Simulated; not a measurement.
# Cost against accuracy in the optics of C

How far do the settings move the optical read-outs of C?

Calculated with an electronic-structure code; DFT, PBE, plane-wave PAW, default files, scalar-relativistic, independent-particle optical response without local fields.

In doubt: masses and optical values from hybrid runs of this build are listed as unsure, which bears on optical spectra.

### 1. The starting structure

The structure is cubic, space group Fd-3m (No. 227). Conventional cell: a = 3.567 Å, b = 3.567 Å, c = 3.567 Å, α = 90.00°, β = 90.00°, γ = 90.00°. C has 4 C at 1.54 Å nearest.

### 2. Spectrum

The spectrum is a sum over vertical transitions between filled and empty bands at the fixed density, so many empty bands are needed.

Input file input.yaml:

```yaml
crystal:
  lattice:
    - [0.0, 1.78337, 1.78337]
    - [1.78337, 0.0, 1.78337]
    - [1.78337, 1.78337, 0.0]
  atoms:
    - { symbol: C, position: [0.75, 0.75, 0.75] }
    - { symbol: C, position: [0.5, 0.5, 0.5] }
kpoints:
  mp_grid: { grid: [11, 11, 11] }
scf:
  occupations: { method: fixed }
hamiltonian:
  xc: pbe
  pseudopotentials: { kind: paw }
output:
  optics:
    e_range: [0, 20]
    de: 0.05
    sigma: 0.1
    nscf_kmesh: { grid: [14, 14, 14] }
    bands: { spectra_wanted_up_to: 20 }
```

Run with:

```sh
dft run input.yaml --threads 4 --pin off --max-ram 8192MiB --backend cpu --events-out ev --progress --plain --runs-dir out
```

Numbers of over 12 decimals in the logs are rounded to 6 here.

The log of the run:

```text
[...]
Crystal: 2 atoms, lattice volume = 11.344 Å³
Basis set: ecut = 420 eV, 229 PW (Γ)
Bands: 8, of which v1, the nominal top of the filled ones, is band 4 counted from 1 (3 counted from 0)
[...]
Space group: Fd-3m (ITA 227), of the structure as read, at distance tolerance 2.2e-5 Å
k-points: 56 of 1331
[...]
preconditioner: auto → none  [insulator: Δε(μ)=4.144 eV  Ē_g=19.632 eV  n_scr=0 (ndim 8)  ℏωp=31.2 eV  f_vac=0.000  ε∞_Penn≈3.5]
[...]
SCF 1 converged in 7 iterations: F = -501.615474 eV  dr2 = 3.01e-13
[...]
SCF converged after 7 iterations
Free energy (F): -501.615474 eV
[...]
Fermi energy:    13.316472 eV
[...]
(head of the table of spectra)
# eps_inf(xx yy zz) = 5.957210 5.957210 5.957210
# eps_inf_bands = all
# eps_inf_summed_bands(xx yy zz) = 5.927875 5.927875 5.927875
# eps_inf_completed(xx yy zz) = 5.957210 5.957210 5.957210
# k_sum = mesh_cells
# eps2_relative_error = 0.0013
# eps_inf_relative_error = 0.0041
# f_sum_n_eff(xx yy zz) = 6.918319 6.918319 6.918319 of n_electrons = 8.000000
# f_sum_n_eff_momentum_only(xx yy zz) = 7.626232 7.626232 7.626232
# n_bands = 13
# n_bands_set_by = photon_energy
# valid_up_to_ev = 27.185356
# evaluated_top_ev = 60.500000
# all_electron_strengths = true
# band_completion = completed
# lanczos_steps = 4
# wanted_up_to_ev = 20.000000
# change_inside_cells = 0.0002 (estimated)
```

Elapsed: 2 s, on 4 threads of Arm Neoverse V2, shared host; peak memory 0.47 GiB; 6.7 s of CPU time.

Numbers from this step:

| Property | Result |
| --- | --- |
| electronic dielectric constant ε∞, mean over x, y and z (by symmetry where fewer were run) | 5.957 |
| absorption onset, first axis (α over 10⁴ cm⁻¹, or the direct gap if that lies higher) | 5.594 eV |
| main peak of Im epsilon, first axis | 11.11 eV |
| least direct gap on the mesh | 5.594 eV |
| bands summed | 13 |
| spectra valid up to | 27.19 eV |
| program's estimate of the k-sum error in Im epsilon | 0.13 % |
| electrons in the f-sum | 6.918 |

The Im ε, any direction has structure finer than the step of the table below, so its rows give means over 0.5 eV, whole bins alone (the curve runs from 0 to 20 eV). Peaks (eV: height): 11.10: 33.9.

The Im ε, any direction by photon energy; means over each step:

```csv
photon energy (eV),"Im ε, any direction"
5.0,0
5.5,0.283
6.0,1.85
6.5,2.61
7.0,3.10
7.5,3.54
8.0,4.00
8.5,4.54
9.0,5.23
9.5,6.16
10.0,7.58
10.5,10.4
11.0,24.5
11.5,19.0
12.0,11.9
12.5,8.95
13.0,7.21
13.5,6.20
14.0,5.62
14.5,5.11
15.0,4.32
15.5,3.90
16.0,3.32
16.5,2.83
17.0,2.43
17.5,2.10
18.0,1.80
18.5,1.54
19.0,1.32
19.5,1.15
```

### 3. Base functional on a coarse mesh, 11×11×11

To tell the functional's effect from that of the sum over k, the base functional is repeated as a sum at the points of a coarse mesh.

input.yaml, the sections that differ from step 2:

```yaml
kpoints:
  mp_grid: { grid: [8, 8, 8] }
scf:
  occupations: { method: fixed }
  n_extra_bands: 12
output:
  optics:
    e_range: [0, 15]
    de: 0.05
    sigma: 0.2
    nscf_kmesh: { grid: [11, 11, 11] }
    kdotp_interpolation: "off"
    bands: scf
# crystal, hamiltonian: as in step 2
```

The log of the run:

```text
[...]
Crystal: 2 atoms, lattice volume = 11.344 Å³
Basis set: ecut = 420 eV, 229 PW (Γ)
Bands: 16, of which v1, the nominal top of the filled ones, is band 4 counted from 1 (3 counted from 0)
[...]
k-points: 29 of 512
[...]
SCF 1 converged in 8 iterations: F = -501.614618 eV  dr2 = 7.18e-13
[...]
SCF converged after 8 iterations
Free energy (F): -501.614618 eV
[...]
Fermi energy:    13.316851 eV
[...]
(head of the table of spectra)
# eps_inf(xx yy zz) = 5.946831 5.946831 5.946831
# eps_inf_bands = summed_by_request
# eps_inf_summed_bands(xx yy zz) = 5.946831 5.946831 5.946831
# k_sum = mesh_points (output.optics.kdotp_interpolation: off)
# eps_inf_relative_error = 0.0149
# f_sum_n_eff(xx yy zz) = 7.188318 7.188318 7.188318 of n_electrons = 8.000000
# f_sum_n_eff_momentum_only(xx yy zz) = 7.803387 7.803387 7.803387
# n_bands = 16
# valid_up_to_ev = 43.018984
# evaluated_top_ev = 69.650000
# all_electron_strengths = true
```

The job ended after 0.54 s (4 threads; peak memory 0.23 GiB; 1.4 s of CPU time).

This step gave:

* electronic dielectric constant ε∞, mean over x, y and z (by symmetry where fewer were run): 5.947
* bands summed: 16
* spectra valid up to: 43.02 eV
* electrons in the f-sum: 7.188

The sum runs over mesh points 0.28 Å⁻¹ apart with no interpolation, so peaks are partly noise of the mesh and static values carry its error.

The runs together. Im ε against photon energy; read off at these points:

```csv
photon energy (eV),base run,"base functional on a coarse mesh, 11×11×11"
5.0,0,1.8e-4
6.0,1.89,0.0584
7.0,3.11,0.968
8.0,4.00,3.88
9.0,5.22,4.14
10.0,7.54,7.45
11.0,26.5,33.8
12.0,11.8,7.40
12.6,8.49,23.4
13.0,7.18,7.86
14.0,5.61,3.82
15.0,4.28,3.86
16.0,3.32,-
17.0,2.43,-
18.0,1.80,-
19.0,1.31,-
20.0,1.00,-
```

ε∞ hardly moves (5.957 to 5.947) and the least direct gap stays at 5.59 eV, in 27 % of the base run's time. The lines are 0.2 eV wide here and 0.1 eV there, which moves peaks by itself. This run lacks the estimate for the higher bands; the summed bands alone gave 5.93 in the other.

### 4. Hybrid HSE06

With a share of exact exchange the empty bands move up; the electron-hole attraction is still left out at this level.

This step: DFT, HSE06, plane-wave PAW, default files, scalar-relativistic, independent-particle optical response without local fields.

input.yaml, the sections that differ from step 3:

```yaml
hamiltonian:
  xc: hse06
  pseudopotentials: { kind: paw }
output:
  optics:
    e_range: [0, 15]
    de: 0.05
    sigma: 0.2
    nscf_kmesh: { grid: [12, 12, 12] }
    bands: scf
# crystal, kpoints, scf: as in step 3
```

The log of the run:

```text
[...]
Crystal: 2 atoms, lattice volume = 11.344 Å³
Basis set: ecut = 420 eV, 229 PW (Γ)
Bands: 16, of which v1, the nominal top of the filled ones, is band 4 counted from 1 (3 counted from 0)
[...]
k-points: 29 of 512
[...]
SCF 3 converged in 6 iterations: F = -501.762052 eV  dr2 = 1.41e-12
[...]
SCF 4 converged in 3 iterations: F = -501.762052 eV  dr2 = 4.75e-12
[...]
Free energy (F): -501.762052 eV
[...]
Fermi energy:    12.697033 eV
[...]
(head of the table of spectra)
# eps_inf(xx yy zz) = 5.140461 5.140461 5.140461
# eps_inf_bands = summed_by_request
# eps_inf_summed_bands(xx yy zz) = 5.140461 5.140461 5.140461
# k_sum = mesh_points (a hybrid's exchange is known at the k-points alone)
# f_sum_n_eff(xx yy zz) = 8.019305 8.019305 8.019305 of n_electrons = 8.000000
# f_sum_n_eff_momentum_only(xx yy zz) = 6.989729 6.989729 6.989729
# n_bands = 16
# valid_up_to_ev = 27.388590
# evaluated_top_ev = 74.400000
# all_electron_strengths = true
```

Elapsed: 4.1 min, on 4 threads; peak memory 0.52 GiB; 16 min of CPU time.

This step gave:

| Property | Result |
| --- | --- |
| electronic dielectric constant ε∞, mean over x, y and z (by symmetry where fewer were run) | 5.140 |
| least direct gap on the mesh | 6.977 eV |
| spectra valid up to | 27.39 eV |
| electrons in the f-sum | 8.019 |

The sum runs over mesh points 0.25 Å⁻¹ apart with no interpolation, so peaks are partly noise of the mesh and static values carry its error.

The Im ε has structure finer than the step of the table below, so its rows give means over 0.5 eV, whole bins alone (the curve runs from 0 to 15 eV). Peaks (eV: height): yardstick 6.50: 6.27, 7.70: 7.68, 9.30: 9.87, 11.05: 34.9, 12.60: 23.4; hybrid HSE06 7.80: 4.62, 8.90: 5.47, 12.00: 12.8, 12.75: 28.6, 14.15: 19.8.

The runs together. Table of Im ε by photon energy; means over each step:

```csv
photon energy (eV),yardstick,hybrid HSE06
4.5,0,0
5.0,0.00690,0
5.5,0.733,0
6.0,0.442,0
6.5,4.80,0.0313
7.0,1.31,0.514
7.5,4.20,1.50
8.0,4.84,3.03
8.5,3.06,1.03
9.0,5.36,4.58
9.5,7.19,2.99
10.0,7.61,3.38
10.5,10.8,5.57
11.0,27.8,5.12
11.5,9.78,4.58
12.0,8.37,10.5
12.5,19.3,17.7
13.0,10.1,16.9
13.5,5.10,8.58
14.0,3.76,16.7
14.5,1.82,13.5
```

Against “base functional on a coarse mesh, 11×11×11”: ε∞ goes from 5.95 to 5.14 and the least direct gap goes from 5.59 to 6.98 eV, at 456 times that run's time.

### 5. Functional r2SCAN

r2SCAN is a meta-GGA; through the kinetic-energy density it tends to open gaps somewhat over a GGA.

This step: DFT, r2SCAN, plane-wave PAW, default files, scalar-relativistic, independent-particle optical response without local fields.

Input file input.yaml:

```yaml
crystal:
  lattice:
    - [0.0, 1.78337, 1.78337]
    - [1.78337, 0.0, 1.78337]
    - [1.78337, 1.78337, 0.0]
  atoms:
    - { symbol: C, position: [0.75, 0.75, 0.75] }
    - { symbol: C, position: [0.5, 0.5, 0.5] }
kpoints:
  mp_grid: { grid: [11, 11, 11] }
scf:
  occupations: { method: fixed }
hamiltonian:
  xc: r2scan
  pseudopotentials: { kind: paw }
output:
  optics:
    e_range: [0, 20]
    de: 0.05
    sigma: 0.1
    nscf_kmesh: { grid: [14, 14, 14] }
    bands: { spectra_wanted_up_to: 20 }
```

The log of the run:

```text
[...]
Crystal: 2 atoms, lattice volume = 11.344 Å³
Basis set: ecut = 500 eV, 283 PW (Γ), exchange–correlation on 80×80×80 points (64 copies of the dense FFT grid, shifted against one another)
Bands: 8, of which v1, the nominal top of the filled ones, is band 4 counted from 1 (3 counted from 0)
[...]
k-points: 56 of 1331
[...]
SCF 1 converged in 7 iterations: F = -503.111044 eV  dr2 = 7.86e-12
[...]
SCF converged after 7 iterations
Free energy (F): -503.111044 eV
[...]
Fermi energy:    13.288436 eV
[...]
(head of the table of spectra)
# eps_inf(xx yy zz) = 5.717960 5.717960 5.717960
# eps_inf_bands = all
# eps_inf_summed_bands(xx yy zz) = 5.690318 5.690318 5.690318
# eps_inf_completed(xx yy zz) = 5.717960 5.717960 5.717960
# k_sum = mesh_cells
# eps2_relative_error = 0.0014
# eps_inf_relative_error = 0.0043
# f_sum_n_eff(xx yy zz) = 7.248870 7.248870 7.248870 of n_electrons = 8.000000
# f_sum_n_eff_momentum_only(xx yy zz) = 7.300521 7.300521 7.300521
# n_bands = 13
# n_bands_set_by = photon_energy
# valid_up_to_ev = 28.506500
# evaluated_top_ev = 63.250000
# all_electron_strengths = true
# band_completion = completed
# lanczos_steps = 4
# wanted_up_to_ev = 20.000000
# change_inside_cells = 0.0002 (estimated)
```

The job ended after 2.7 s (4 threads; peak memory 0.52 GiB; 9.3 s of CPU time).

Numbers from this step:

```
electronic dielectric constant ε∞, mean over x, y and z (by symmetry where fewer were run) : 5.718
absorption onset, first axis (α over 10⁴ cm⁻¹, or the direct gap if that lies higher)      : 5.880 eV
main peak of Im epsilon, first axis                                                        : 11.71 eV
least direct gap on the mesh                                                               : 5.880 eV
bands summed                                                                               : 13
spectra valid up to                                                                        : 28.51 eV
program's estimate of the k-sum error in Im epsilon                                        : 0.14 %
electrons in the f-sum                                                                     : 7.249
```

The Im ε has structure finer than the step of the table below, so its rows give means over 0.5 eV, whole bins alone (the curve runs from 0 to 20 eV). Peaks (eV: height): base run 11.10: 33.9; functional r2SCAN 11.70: 32.8.

The runs together. Table of Im ε by photon energy; means over each step:

```csv
photon energy (eV),base run,functional r2SCAN
5.0,0,0
5.5,0.283,9.4e-4
6.0,1.85,0.869
6.5,2.61,2.07
7.0,3.10,2.63
7.5,3.54,3.05
8.0,4.00,3.45
8.5,4.54,3.88
9.0,5.23,4.39
9.5,6.16,5.03
10.0,7.58,5.90
10.5,10.4,7.17
11.0,24.5,9.52
11.5,19.0,20.6
12.0,11.9,21.5
12.5,8.95,12.3
13.0,7.21,9.12
13.5,6.20,7.31
14.0,5.62,6.23
14.5,5.11,5.56
15.0,4.32,5.15
15.5,3.90,4.47
16.0,3.32,3.94
16.5,2.83,3.45
17.0,2.43,2.96
17.5,2.10,2.56
18.0,1.80,2.22
18.5,1.54,1.93
19.0,1.32,1.67
19.5,1.15,1.45
```

ε∞ goes from 5.96 to 5.72, the least direct gap goes from 5.59 to 5.88 eV, the onset goes from 5.59 to 5.88 eV and the main peak goes from 11.1 to 11.7 eV, at 1.4 times the base run's time.

### 6. Functional LDA

Another local or semilocal functional on the same cell shows how much of the result is the choice of functional.

This step: DFT, LDA, plane-wave PAW, default files, scalar-relativistic, independent-particle optical response without local fields.

Edit input.yaml of step 5 so:

```diff
@@ -13,3 +13,3 @@
 hamiltonian:
-  xc: r2scan
+  xc: lda
   pseudopotentials: { kind: paw }
```

The log of the run:

```text
[...]
Crystal: 2 atoms, lattice volume = 11.344 Å³
Basis set: ecut = 420 eV, 229 PW (Γ)
Bands: 8, of which v1, the nominal top of the filled ones, is band 4 counted from 1 (3 counted from 0)
[...]
k-points: 56 of 1331
[...]
SCF 1 converged in 6 iterations: F = -485.971363 eV  dr2 = 5.48e-12
[...]
SCF converged after 6 iterations
Free energy (F): -485.971363 eV
[...]
Fermi energy:    13.062110 eV
[...]
(head of the table of spectra)
# eps_inf(xx yy zz) = 5.987695 5.987695 5.987695
# eps_inf_bands = all
# eps_inf_summed_bands(xx yy zz) = 5.957742 5.957742 5.957742
# eps_inf_completed(xx yy zz) = 5.987695 5.987695 5.987695
# k_sum = mesh_cells
# eps2_relative_error = 0.0013
# eps_inf_relative_error = 0.0041
# f_sum_n_eff(xx yy zz) = 6.906073 6.906073 6.906073 of n_electrons = 8.000000
# f_sum_n_eff_momentum_only(xx yy zz) = 7.616235 7.616235 7.616235
# n_bands = 13
# n_bands_set_by = photon_energy
# valid_up_to_ev = 26.949735
# evaluated_top_ev = 60.300000
# all_electron_strengths = true
# band_completion = completed
# lanczos_steps = 4
# wanted_up_to_ev = 20.000000
# change_inside_cells = 0.0003 (estimated)
```

The job ended after 1.9 s (4 threads; peak memory 0.47 GiB; 6.7 s of CPU time).

This step gave:

```
electronic dielectric constant ε∞, mean over x, y and z (by symmetry where fewer were run) : 5.988
absorption onset, first axis (α over 10⁴ cm⁻¹, or the direct gap if that lies higher)      : 5.539 eV
main peak of Im epsilon, first axis                                                        : 11.05 eV
least direct gap on the mesh                                                               : 5.539 eV
spectra valid up to                                                                        : 26.95 eV
program's estimate of the k-sum error in Im epsilon                                        : 0.13 %
electrons in the f-sum                                                                     : 6.906
```

The Im ε has structure finer than the step of the table below, so its rows give means over 0.5 eV, whole bins alone (the curve runs from 0 to 20 eV). Peaks (eV: height): base run 11.10: 33.9; functional LDA 11.05: 34.3.

The runs together. Im ε against photon energy; means over each step:

```csv
photon energy (eV),base run,functional LDA
5.0,0,0
5.5,0.283,0.430
6.0,1.85,1.98
6.5,2.61,2.69
7.0,3.10,3.16
7.5,3.54,3.59
8.0,4.00,4.04
8.5,4.54,4.58
9.0,5.23,5.28
9.5,6.16,6.23
10.0,7.58,7.73
10.5,10.4,10.9
11.0,24.5,26.3
11.5,19.0,17.0
12.0,11.9,11.6
12.5,8.95,8.82
13.0,7.21,7.14
13.5,6.20,6.11
14.0,5.62,5.57
14.5,5.11,5.03
15.0,4.32,4.28
15.5,3.90,3.91
16.0,3.32,3.33
16.5,2.83,2.83
17.0,2.43,2.43
17.5,2.10,2.09
18.0,1.80,1.79
18.5,1.54,1.52
19.0,1.32,1.30
19.5,1.15,1.14
```

ε∞ goes from 5.96 to 5.99, the least direct gap goes from 5.59 to 5.54 eV, the onset goes from 5.59 to 5.54 eV and the main peak goes from 11.1 to 11.0 eV, at about the same cost.

### 7. Functional PBEsol

Against step 2, at the same geometry, the functional changes.

This step: DFT, PBEsol, plane-wave PAW, default files, scalar-relativistic, independent-particle optical response without local fields.

Edit input.yaml of step 6 so:

```diff
@@ -13,3 +13,3 @@
 hamiltonian:
-  xc: lda
+  xc: pbesol
   pseudopotentials: { kind: paw }
```

Total energies of two functionals don't compare.

The log of the run:

```text
[...]
Crystal: 2 atoms, lattice volume = 11.344 Å³
Basis set: ecut = 420 eV, 229 PW (Γ)
Bands: 8, of which v1, the nominal top of the filled ones, is band 4 counted from 1 (3 counted from 0)
[...]
k-points: 56 of 1331
[...]
SCF 1 converged in 6 iterations: F = -493.334024 eV  dr2 = 4.29e-14
[...]
SCF converged after 6 iterations
Free energy (F): -493.334024 eV
[...]
Fermi energy:    13.290107 eV
[...]
(head of the table of spectra)
# eps_inf(xx yy zz) = 6.038586 6.038586 6.038586
# eps_inf_bands = all
# eps_inf_summed_bands(xx yy zz) = 6.009188 6.009188 6.009188
# eps_inf_completed(xx yy zz) = 6.038586 6.038586 6.038586
# k_sum = mesh_cells
# eps2_relative_error = 0.0013
# eps_inf_relative_error = 0.0041
# f_sum_n_eff(xx yy zz) = 6.922222 6.922222 6.922222 of n_electrons = 8.000000
# f_sum_n_eff_momentum_only(xx yy zz) = 7.627863 7.627863 7.627863
# n_bands = 13
# n_bands_set_by = photon_energy
# valid_up_to_ev = 26.895577
# evaluated_top_ev = 60.400000
# all_electron_strengths = true
# band_completion = completed
# lanczos_steps = 4
# wanted_up_to_ev = 20.000000
# change_inside_cells = 0.0003 (estimated)
```

Run time: 2 s. Hardware: 4 threads; peak memory 0.47 GiB.

Numbers from this step:

| Item | Value |
| --- | --- |
| electronic dielectric constant ε∞, mean over x, y and z (by symmetry where fewer were run) | 6.039 |
| absorption onset, first axis (α over 10⁴ cm⁻¹, or the direct gap if that lies higher) | 5.540 eV |
| main peak of Im epsilon, first axis | 11.00 eV |
| least direct gap on the mesh | 5.540 eV |
| spectra valid up to | 26.90 eV |
| electrons in the f-sum | 6.922 |

The Im ε has structure finer than the step of the table below, so its rows give means over 1 eV, whole bins alone (the curve runs from 0 to 20 eV). Peaks (eV: height): base run 11.1: 33.9; functional PBEsol 11.0: 33.8.

The runs together. Table of Im ε by photon energy; means over each step:

```csv
photon energy (eV),base run,functional PBEsol
4,0,0
5,0.00174,0.00774
6,1.68,1.84
7,3.10,3.18
8,4.01,4.10
9,5.26,5.41
10,7.73,8.15
11,20.7,21.6
12,12.3,11.7
13,7.30,7.18
14,5.64,5.61
15,4.40,4.33
16,3.34,3.29
17,2.44,2.41
18,1.81,1.78
19,1.32,1.30
```

ε∞ goes from 5.96 to 6.04, the least direct gap goes from 5.59 to 5.54 eV, the onset goes from 5.59 to 5.54 eV and the main peak goes from 11.1 to 11.0 eV, at about the same cost.

### 8. The ladder

Times are for 4 threads of Arm Neoverse V2, shared host. Results by setting:

```csv
no.,run,"electronic dielectric constant ε∞, mean over x, y and z (by symmetry where fewer were run)",least direct gap on the mesh (eV),time,memory (GiB)
1,spectrum,5.957,5.594,2 s,0.47
2,"base functional on a coarse mesh, 11×11×11 (k not converged)",5.947,5.594,0.54 s,0.23
3,hybrid HSE06 (k not converged),5.140,6.977,4.1 min,0.52
4,functional r2SCAN,5.718,5.880,2.7 s,0.52
5,functional LDA,5.988,5.539,1.9 s,0.47
6,functional PBEsol,6.039,5.540,2 s,0.47
```

### 9. Outcome

| Property | Result |
| --- | --- |
| electronic dielectric constant ε∞, mean over x, y and z (by symmetry where fewer were run) (independent particles) | 5.96 |
| absorption onset, first axis (α over 10⁴ cm⁻¹, or the direct gap if that lies higher) | 5.59 eV |
| main peak of Im epsilon, first axis | 11.1 eV |

In words: ε∞ moves most in “hybrid HSE06, against base functional on a coarse mesh, 11×11×11” (-14 %), “functional r2SCAN” (-4 %) and “functional PBEsol” (+1 %). It changes by under 1 % in “functional LDA”. Lines 0.1 eV wide carry a tail of absorption under the direct gap, past the threshold already at 5.53 eV. Across the runs of step 8 the electronic dielectric constant ε∞, mean over x, y and z (by symmetry where fewer were run) runs from 5.14 (hybrid HSE06 (k not converged)) to 6.04 (functional PBEsol), while the wall time spans a factor of 456. Excitons and phonon-assisted transitions are missing, and so are local fields; PBE gaps are as a rule too small, which pulls the onset down and ε∞ up. In the base run ε includes the program's bounded estimate of what the bands above those summed add.

[Logs are printed without paths, hosts, clocks, repeated set-up lines and the standing remarks that a program may print on its own settings, such as how far it seeks lower states.]

[Hosts, paths, dates, database ids (printed as entryN), source tags and the programs' standing remarks are cut or masked in the printed files.]
